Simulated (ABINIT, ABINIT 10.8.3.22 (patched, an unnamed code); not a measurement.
# SiC (F-43m): changed settings of a GW run in ABINIT

Aim: change inputs of a GW run on SiC (F-43m) and see what moves.

Main program and level: ABINIT 10.8.3.22 (patched build); PBE and many-body steps on it, plane waves.

This is a report of a sequence of runs, with most program output left out.

### 1. Set-up

It takes space group F-43m (No. 216, cubic). The conventional cell has a = 4.358 Å, b = 4.358 Å, c = 4.358 Å, α = 90.00°, β = 90.00°, γ = 90.00°. Si has 4 C at 1.89 Å nearest. C has 4 Si at 1.89 Å nearest. Farther neighbours are not listed.

The cell and positions come from the Crystallography Open Database and are kept as given unless a step says otherwise.

### 2. Screening, 6×6×6 mesh, 29 bands, screening to 141.5 eV

This step: ABINIT 10.8.3.22 (patched build); RPA screening on PBE, plane waves, norm-conserving pseudopotentials.

The RPA dielectric matrix is built and inverted for each q.

The input, run.abi:

```
acell 3*1.0 Angstrom
rprim 
  -0.000000000000 2.179000000000 2.179000000000
  2.179000000000 -0.000000000000 2.179000000000
  2.179000000000 2.179000000000 -0.000000000000
ntypat 2
znucl 14 6
natom 2
typat 1 2
xred 
  0.000000000000 0.000000000000 0.000000000000
  0.250000000000 0.250000000000 0.250000000000
pp_dirpath "pseudos"
pseudos "Si.upf, C.upf"
ecut 37
ngkpt 6 6 6
nshiftk 1
shiftk 0 0 0
kptopt 1
chksymbreak 0
istwfk *1
occopt 1
irdwfk 1
optdriver 3
nband 29
ecuteps 5.2
inclvkb 2
awtr 1
symchi 1
indata_prefix "in"
outdata_prefix "out"
tmpdata_prefix "tmp"
```

Launch:

```
$ abinit run.abi > log
```

Elapsed: 20 s, on 1 MPI rank of Arm Neoverse V2, shared host; peak memory 0.18 GiB.

This step gave:

* ε∞ with local fields, on this mesh, along the program's q direction: 7.086
* the same without local fields: 7.740
* plasma frequency: 23.09 eV
* plane waves in the screening matrix: 65

Local fields lower ε∞ by 8 %.

### 3. Base

The self-energy is evaluated for the states that the input lists, and the levels follow from it, in one-shot runs by the linearised quasiparticle equation.

This step: G0W0 on PBE, plane waves, norm-conserving pseudopotentials.

run.abi, as its differences from that of step 2:

```diff
@@ -23,8 +23,17 @@
 irdwfk 1
-optdriver 3
+optdriver 4
 nband 29
+gwcalctyp 0
+ecutsigx 37
+symsigma 1
+nkptgw 2
+kptgw 
+  0.0000000000 0.0000000000 0.0000000000
+  0.5000000000 0.5000000000 0.0000000000
+bdgw 
+  2 8
+  3 6
 ecuteps 5.2
-inclvkb 2
-awtr 1
-symchi 1
+irdscr 1
+ppmodel 1
 indata_prefix "in"
```

Launch:

```
$ abinit run.abi > log
```

Elapsed: 3.6 s, on 1 MPI rank; peak memory 0.18 GiB.

Numbers from this step:

| Property | Result |
| --- | --- |
| G0W0 gap on the points computed | 1.902 eV |
| starting gap on the mesh | 1.361 eV |
| k of the valence top | 0, 0, 0 |
| k of the conduction bottom | 0.5, 0.5, 0 |
| Z at the valence top | 0.797 |
| Z at the conduction bottom | 0.822 |
| least direct G0W0 gap on the computed points | 5.5 eV |

The gap on the mesh goes from 1.36 eV to 1.90 eV, a correction of +0.54 eV.

### 4. Fewer bands in the self-energy

run.abi, as its differences from that of step 3:

```diff
@@ -24,3 +24,3 @@
 optdriver 4
-nband 29
+nband 24
 gwcalctyp 0
```

Launch:

```
$ abinit run.abi > log
```

The job ended after 3.3 s (1 MPI rank; peak memory 0.16 GiB).

This step gave:

| Quantity | Value |
| --- | --- |
| G0W0 gap on the points computed | 1.88 eV |
| starting gap on the mesh | 1.361 eV |
| k of the valence top | 0, 0, 0 |
| k of the conduction bottom | 0.5, 0.5, 0 |
| Z at the valence top | 0.798 |
| Z at the conduction bottom | 0.823 |
| least direct G0W0 gap on the computed points | 5.497 eV |

### 5. Side by side

Times are wall times on 1 MPI rank of Arm Neoverse V2, shared host, good to a factor of about two. A run's time includes the screening step that it read.

| run | mesh | bands | screening cutoff (eV) | DFT gap (eV) | gap on the mesh (eV) | direct (eV) | ε∞ used | time |
| --- | --- | --- | --- | --- | --- | --- | --- | --- |
| base | 6×6×6 | 29 | 141.5 | 1.361 | 1.902 | 5.500 | 7.09 | 23 s |
| fewer bands in the self-energy | 6×6×6 | 24 | 141.5 | 1.361 | 1.880 | 5.497 | 7.09 | 23 s |

### 6. Results

```yaml
base: 1.902 eV
fewer_bands_in_the_self_energy: 1.880 eV
known_limits: not at the basis limit
```

In words: Fewer bands in the self-energy: −0.022 eV against base (keys changed: nband). Bands and cutoff are finite, so the gap is not at the basis limit. The miss can reach some tenths of an eV and take either sign; the mesh is an error of its own. In the G0W0 runs levels were corrected at 2 k points alone, so a gap called «on the mesh» is the least over those, and an edge elsewhere would be missed.

[Paths, hosts, dates, memory and timing lines, banners, echoed tables and standing remarks are left out of the program output.]

[Logs are printed without paths, hosts, clocks, repeated set-up lines and the standing remarks that a program may print on its own settings, such as how far it seeks lower states.]

[Runs of the session that timed out or met a known fault of the program may be left out.]

[Hosts, paths, dates, database ids (printed as entryN), source tags and the programs' standing remarks are cut or masked in the printed files.]

[G0W0 gaps are taken among the corrected bands and points alone; a level outside them can change the order at an edge.]

[Where the unnamed code stands beside ABINIT at settings called matched, ABINIT's density can come from a denser mesh and the files from another edition; pairs whose starting gaps differed by over 0.03 eV were left out, so agreement reads better than it is.]
